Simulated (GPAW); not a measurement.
## NiS: which magnetic order is lowest

A self-consistent run ends on one state, which hangs on the start. Several orders of NiS are started in GPAW and their energies compared.

Program: GPAW 26.7.0. Level of theory: PBE with U = 6 eV on Ni d; plane waves with GPAW's PAW setups, scalar-relativistic. Results are calculated unless marked as measured.

This is a report of a sequence of runs, with most program output left out.

The database entry behind the starting cell differs from later determinations by our own check (about 0.4 % short), so it need not match the best structure at ambient conditions.

### 1. Set-up

The structure is hexagonal, space group P6_3/mmc (No. 194). The conventional cell has a = 3.425 Å, b = 3.425 Å, c = 5.340 Å, α = 90.00°, β = 90.00°, γ = 120.00°. Nearest to Ni lie 6 S at 2.39 Å and 2 Ni at 2.67 Å. Nearest to S lie 6 Ni at 2.39 Å. Farther neighbours and most contacts between anions are not listed.

Structure file:

```cif
data_structure
_symmetry_space_group_name_H-M 'P6_3/mmc'
_symmetry_Int_Tables_number 194
_cell_length_a 3.4250
_cell_length_b 3.4250
_cell_length_c 5.3400
_cell_angle_alpha 90.000
_cell_angle_beta 90.000
_cell_angle_gamma 120.000
_cell_volume 54.25
loop_
_atom_site_label
_atom_site_type_symbol
_atom_site_symmetry_multiplicity
_atom_site_Wyckoff_symbol
_atom_site_fract_x
_atom_site_fract_y
_atom_site_fract_z
_atom_site_occupancy
Ni1 Ni 2 a 0.00000 0.00000 0.00000 1
S1 S 2 c 0.33333 0.66667 0.25000 1
```

### 2. Order 1, typed as ferro ++

Parallel moments need no larger cell; this start tests for a ferromagnetic state only. A Hubbard term is added for the open shell, at a value in common use.

The input, order1.py:

```python
import json
import numpy as np
from ase import Atoms
from ase.parallel import paropen, parprint
from gpaw import GPAW

atoms = Atoms(['Ni', 'Ni', 'S', 'S'],
    cell=[[3.425, 0.0, 0.0],
         [-1.7125, 2.96613701, 0.0],
         [0.0, 0.0, 5.34]],
    scaled_positions=[[0.0, 0.0, 0.0],
         [0.0, 0.0, 0.5],
         [0.33333333, 0.66666667, 0.25],
         [0.66666667, 0.33333333, 0.75]],
    pbc=True,
    magmoms=[2.0, 2.0, 0.0, 0.0])
atoms.calc = GPAW(mode={'name': 'pw', 'ecut': 550},
    xc='PBE',
    kpts={'size': (8, 8, 4), 'gamma': True},
    occupations={'name': 'fermi-dirac', 'width': 0.05},
    convergence={'density': 1e-05, 'energy': 1e-05},
    maxiter=200,
    setups={'Ni': ':d,6.0'},
    symmetry={'tolerance': 1e-4},
    txt='order1.txt')
e = atoms.get_potential_energy(force_consistent=True)
res = {'free_energy': e, 'energy_sigma0': atoms.get_potential_energy(), 'fermi_energy': atoms.calc.get_fermi_level()}
res['moments'] = atoms.get_magnetic_moments().tolist()
res['total'] = atoms.get_magnetic_moment()
parprint('site moments (muB):', np.round(res['moments'], 3))
parprint(f"total moment: {res['total']:.3f} muB")
parprint(f'free energy: {e:.6f} eV')
atoms.calc.write('order1.gpw')
with paropen('results.json', 'w') as f:
    json.dump(res, f)
```

Command:

```sh
> OMP_NUM_THREADS=1 mpirun -n 4 gpaw python order1.py > order1.log
```

Wall time 27 s (4 MPI ranks of Arm Neoverse V2, shared host); peak memory 0.79 GiB; 1.8 min of CPU time.

Spin moment in the augmentation sphere by atom:

```
atom  spin moment in the augmentation sphere (μB)
 Ni1                                         1.67
 Ni2                                         1.67
  S3                                         0.21
  S4                                         0.21
```

Read from the output:

```yaml
magnetization: 4.000 μB
final_state: ferromagnetic
```

After 16 cycles the largest moment stands at 1.67 μB.

### 3. Order 2, typed as antiferro q=(0,1/2,0) +--+

An opposed order shows whether the pairs that it reverses prefer unlike signs.

This order needs a doubled cell of 8 atoms. Its mesh is chosen so that both cells sample the same points.

The input, order2.py:

```python
import json
import numpy as np
from ase import Atoms
from ase.parallel import paropen, parprint
from gpaw import GPAW

atoms = Atoms(['Ni', 'Ni', 'Ni', 'Ni', 'S', 'S', 'S', 'S'],
    cell=[[3.425, 0.0, 0.0],
         [-3.425, 5.93227402, 0.0],
         [0.0, 0.0, 5.34]],
    scaled_positions=[[0.0, 0.0, 0.0],
         [0.0, 0.5, 0.0],
         [0.0, 0.0, 0.5],
         [0.0, 0.5, 0.5],
         [0.33333333, 0.33333333, 0.25],
         [0.33333333, 0.83333333, 0.25],
         [0.66666667, 0.16666667, 0.75],
         [0.66666667, 0.66666667, 0.75]],
    pbc=True,
    magmoms=[2.0, -2.0, -2.0, 2.0, 0.0, 0.0, 0.0, 0.0])
atoms.calc = GPAW(mode={'name': 'pw', 'ecut': 550},
    xc='PBE',
    kpts={'size': (8, 4, 4), 'gamma': True},
    occupations={'name': 'fermi-dirac', 'width': 0.05},
    convergence={'density': 1e-05, 'energy': 1e-05},
    maxiter=200,
    setups={'Ni': ':d,6.0'},
    symmetry={'tolerance': 1e-4},
    txt='order2.txt')
e = atoms.get_potential_energy(force_consistent=True)
res = {'free_energy': e, 'energy_sigma0': atoms.get_potential_energy(), 'fermi_energy': atoms.calc.get_fermi_level()}
res['moments'] = atoms.get_magnetic_moments().tolist()
res['total'] = atoms.get_magnetic_moment()
parprint('site moments (muB):', np.round(res['moments'], 3))
parprint(f"total moment: {res['total']:.3f} muB")
parprint(f'free energy: {e:.6f} eV')
atoms.calc.write('order2.gpw')
with paropen('results.json', 'w') as f:
    json.dump(res, f)
```

Command:

```sh
> OMP_NUM_THREADS=1 mpirun -n 4 gpaw python order2.py > order2.log
```

The job ended after 3.9 min (4 MPI ranks; peak memory 1.3 GiB).

Spin moment in the augmentation sphere by atom:

```
atom  spin moment in the augmentation sphere (μB)
 Ni1                                         1.58
 Ni2                                        -1.58
 Ni3                                        -1.58
 Ni4                                         1.58
  S5                                         0.00
  S6                                         0.00
  S7                                         0.00
  S8                                         0.00
```

Numbers from this step:

```
magnetization : 0 μB
final state   : antiferromagnetic
```

It lies 111 meV a seeded atom under the first start, and its largest moment is 1.58 μB against 1.67 μB.

### 4. Run 3 (antiferro q=(0,0,1/2) +-+-)

Reversing part of the moments tests the sign of the couplings between them.

The cell is doubled to 8 atoms to hold this order. Its mesh is chosen so that both cells sample the same points.

The input, order3.py:

```python
import json
import numpy as np
from ase import Atoms
from ase.parallel import paropen, parprint
from gpaw import GPAW

atoms = Atoms(['Ni', 'Ni', 'Ni', 'Ni', 'S', 'S', 'S', 'S'],
    cell=[[3.425, 0.0, 0.0],
         [-1.7125, 2.96613701, 0.0],
         [0.0, 0.0, 10.68]],
    scaled_positions=[[0.0, 0.0, 0.0],
         [0.0, 0.0, 0.5],
         [0.0, 0.0, 0.25],
         [0.0, 0.0, 0.75],
         [0.33333333, 0.66666667, 0.125],
         [0.33333333, 0.66666667, 0.625],
         [0.66666667, 0.33333333, 0.375],
         [0.66666667, 0.33333333, 0.875]],
    pbc=True,
    magmoms=[2.0, -2.0, 2.0, -2.0, 0.0, 0.0, 0.0, 0.0])
atoms.calc = GPAW(mode={'name': 'pw', 'ecut': 550},
    xc='PBE',
    kpts={'size': (8, 8, 2), 'gamma': True},
    occupations={'name': 'fermi-dirac', 'width': 0.05},
    convergence={'density': 1e-05, 'energy': 1e-05},
    maxiter=200,
    setups={'Ni': ':d,6.0'},
    symmetry={'tolerance': 1e-4},
    txt='order3.txt')
e = atoms.get_potential_energy(force_consistent=True)
res = {'free_energy': e, 'energy_sigma0': atoms.get_potential_energy(), 'fermi_energy': atoms.calc.get_fermi_level()}
res['moments'] = atoms.get_magnetic_moments().tolist()
res['total'] = atoms.get_magnetic_moment()
parprint('site moments (muB):', np.round(res['moments'], 3))
parprint(f"total moment: {res['total']:.3f} muB")
parprint(f'free energy: {e:.6f} eV')
atoms.calc.write('order3.gpw')
with paropen('results.json', 'w') as f:
    json.dump(res, f)
```

Command:

```sh
> OMP_NUM_THREADS=1 mpirun -n 4 gpaw python order3.py > order3.log
```

Run time: 55 s. Hardware: 4 MPI ranks; peak memory 1.1 GiB; 3.6 min of CPU time.

Spin moment in the augmentation sphere by atom:

```
atom  spin moment in the augmentation sphere (μB)
 Ni1                                         1.57
 Ni2                                        -1.57
 Ni3                                         1.57
 Ni4                                        -1.57
  S5                                         0.16
  S6                                        -0.16
  S7                                         0.00
  S8                                         0.00
```

Read from the output:

```yaml
magnetization: 0 μB
final_state: antiferromagnetic
```

It lies 118 meV a seeded atom under the first start, and its largest moment is 1.57 μB against 1.67 μB.

### 5. Order 4, typed as antiferro q=(0,1/2,0) +-+-

The cell is doubled to 8 atoms to hold this order. Its mesh is chosen so that both cells sample the same points.

The input, order4.py:

```python
import json
import numpy as np
from ase import Atoms
from ase.parallel import paropen, parprint
from gpaw import GPAW

atoms = Atoms(['Ni', 'Ni', 'Ni', 'Ni', 'S', 'S', 'S', 'S'],
    cell=[[3.425, 0.0, 0.0],
         [-3.425, 5.93227402, 0.0],
         [0.0, 0.0, 5.34]],
    scaled_positions=[[0.0, 0.0, 0.0],
         [0.0, 0.5, 0.0],
         [0.0, 0.0, 0.5],
         [0.0, 0.5, 0.5],
         [0.33333333, 0.33333333, 0.25],
         [0.33333333, 0.83333333, 0.25],
         [0.66666667, 0.16666667, 0.75],
         [0.66666667, 0.66666667, 0.75]],
    pbc=True,
    magmoms=[2.0, -2.0, 2.0, -2.0, 0.0, 0.0, 0.0, 0.0])
atoms.calc = GPAW(mode={'name': 'pw', 'ecut': 550},
    xc='PBE',
    kpts={'size': (8, 4, 4), 'gamma': True},
    occupations={'name': 'fermi-dirac', 'width': 0.05},
    convergence={'density': 1e-05, 'energy': 1e-05},
    maxiter=200,
    setups={'Ni': ':d,6.0'},
    symmetry={'tolerance': 1e-4},
    txt='order4.txt')
e = atoms.get_potential_energy(force_consistent=True)
res = {'free_energy': e, 'energy_sigma0': atoms.get_potential_energy(), 'fermi_energy': atoms.calc.get_fermi_level()}
res['moments'] = atoms.get_magnetic_moments().tolist()
res['total'] = atoms.get_magnetic_moment()
parprint('site moments (muB):', np.round(res['moments'], 3))
parprint(f"total moment: {res['total']:.3f} muB")
parprint(f'free energy: {e:.6f} eV')
atoms.calc.write('order4.gpw')
with paropen('results.json', 'w') as f:
    json.dump(res, f)
```

Command:

```sh
> OMP_NUM_THREADS=1 mpirun -n 4 gpaw python order4.py > order4.log
```

Elapsed: 3.4 min, on 4 MPI ranks; peak memory 1.3 GiB; 14 min of CPU time.

Numbers from this step:

* magnetization: 0 μB
* final state: antiferromagnetic
* largest moment: 1.568 μB

It lies 92.8 meV a seeded atom under the first start, and its largest moment is 1.57 μB against 1.67 μB.

### 6. Order 5, typed as antiferro +-

Another pattern of signs weighs the neighbour shells otherwise.

The input, order5.py:

```python
import json
import numpy as np
from ase import Atoms
from ase.parallel import paropen, parprint
from gpaw import GPAW

atoms = Atoms(['Ni', 'Ni', 'S', 'S'],
    cell=[[3.425, 0.0, 0.0],
         [-1.7125, 2.96613701, 0.0],
         [0.0, 0.0, 5.34]],
    scaled_positions=[[0.0, 0.0, 0.0],
         [0.0, 0.0, 0.5],
         [0.33333333, 0.66666667, 0.25],
         [0.66666667, 0.33333333, 0.75]],
    pbc=True,
    magmoms=[2.0, -2.0, 0.0, 0.0])
atoms.calc = GPAW(mode={'name': 'pw', 'ecut': 550},
    xc='PBE',
    kpts={'size': (8, 8, 4), 'gamma': True},
    occupations={'name': 'fermi-dirac', 'width': 0.05},
    convergence={'density': 1e-05, 'energy': 1e-05},
    maxiter=200,
    setups={'Ni': ':d,6.0'},
    symmetry={'tolerance': 1e-4},
    txt='order5.txt')
e = atoms.get_potential_energy(force_consistent=True)
res = {'free_energy': e, 'energy_sigma0': atoms.get_potential_energy(), 'fermi_energy': atoms.calc.get_fermi_level()}
res['moments'] = atoms.get_magnetic_moments().tolist()
res['total'] = atoms.get_magnetic_moment()
parprint('site moments (muB):', np.round(res['moments'], 3))
parprint(f"total moment: {res['total']:.3f} muB")
parprint(f'free energy: {e:.6f} eV')
atoms.calc.write('order5.gpw')
with paropen('results.json', 'w') as f:
    json.dump(res, f)
```

Command:

```sh
> OMP_NUM_THREADS=1 mpirun -n 4 gpaw python order5.py > order5.log
```

Run time: 23 s. Hardware: 4 MPI ranks; peak memory 0.78 GiB.

Numbers from this step:

| Property | Result |
| --- | --- |
| magnetization | 0 μB |
| final state | antiferromagnetic |
| largest moment | 1.507 μB |

It lies 192 meV a seeded atom under the first start, and its largest moment is 1.51 μB against 1.67 μB.

### 7. Run 6 (no spin polarisation)

This run holds no moments, which gives a state to set the others against.

nospin.py is the script of step 6 with these lines changed:

```diff
@@ -14,4 +14,3 @@
          [0.66666667, 0.33333333, 0.75]],
-    pbc=True,
-    magmoms=[2.0, -2.0, 0.0, 0.0])
+    pbc=True)
 atoms.calc = GPAW(mode={'name': 'pw', 'ecut': 550},
@@ -24,11 +23,7 @@
     symmetry={'tolerance': 1e-4},
-    txt='order5.txt')
+    txt='nospin.txt')
 e = atoms.get_potential_energy(force_consistent=True)
 res = {'free_energy': e, 'energy_sigma0': atoms.get_potential_energy(), 'fermi_energy': atoms.calc.get_fermi_level()}
-res['moments'] = atoms.get_magnetic_moments().tolist()
-res['total'] = atoms.get_magnetic_moment()
-parprint('site moments (muB):', np.round(res['moments'], 3))
-parprint(f"total moment: {res['total']:.3f} muB")
 parprint(f'free energy: {e:.6f} eV')
-atoms.calc.write('order5.gpw')
+atoms.calc.write('nospin.gpw')
 with paropen('results.json', 'w') as f:
```

Command:

```sh
> OMP_NUM_THREADS=1 mpirun -n 4 gpaw python nospin.py > nospin.log
```

It took 11 s on 4 MPI ranks; peak memory 0.72 GiB; 45 s of CPU time.

Numbers from this step:

```yaml
final_state: non-magnetic (no spin polarisation)
```

It lies 1009 meV a seeded atom over the first start.

### 8. Energies of the orders

These are free energies at a smearing of 0.05 eV, so its entropy term is in the differences. They are divided by the number of seeded atoms, so that cells of unlike size compare. Wavevectors q in the names are fractions of the reciprocal vectors of the first run's cell.

Orders:

```
                     start        final state  typed order kept  energy over the lowest (meV a seeded atom)  largest site moment (μB)  net moment (μB a primitive cell)  mesh matched  CPU time (s)
                  ferro ++      ferromagnetic               yes                                       191.6                     1.668                                 4           yes         107.1
antiferro q=(0,1/2,0) +--+  antiferromagnetic               yes                                       80.89                     1.582                                 0           yes         925.5
antiferro q=(0,0,1/2) +-+-  antiferromagnetic               yes                                       73.58                     1.566                                 0           yes         218.8
antiferro q=(0,1/2,0) +-+-  antiferromagnetic               yes                                       98.76                     1.568                                 0           yes         819.8
              antiferro +-  antiferromagnetic               yes                                           0                     1.507                                 0           yes         91.88
      no spin polarisation       non-magnetic                 -                                        1201                         0                                 0           yes         44.78
```

### 9. What came out

```
lowest state found                      : antiferromagnetic (typed antiferro +-)
largest site moment                     : 1.51 μB
next state                              : antiferromagnetic, 73.6 meV a seeded atom higher
run without spin seeds, over the lowest : 1201 meV a seeded atom
```

What this shows: The lowest state found is antiferromagnetic, reached from the start antiferro +-, with moments up to 1.51 μB. The next state costs 74 meV a seeded atom. Under a U a spinless open shell is left with part-filled orbitals, which the U penalises, so its energy is no clean measure of what the moments gain. Only 6 starts are shown; other collinear patterns, canted and longer-period orders are not.

[Logs and program files are shortened in this print: banners, set-up blocks, solver, clock and traceback lines can be left out without a mark of their own.]

[Logs are printed without paths, hosts, clocks, repeated set-up lines and the standing remarks that a program may print on its own settings, such as how far it seeks lower states.]

[Hosts, paths, dates, database ids (printed as entryN), source tags and the programs' standing remarks are cut or masked in the printed files.]

[Where a cell is said to come from a database of computed structures, the database is the Materials Project.]
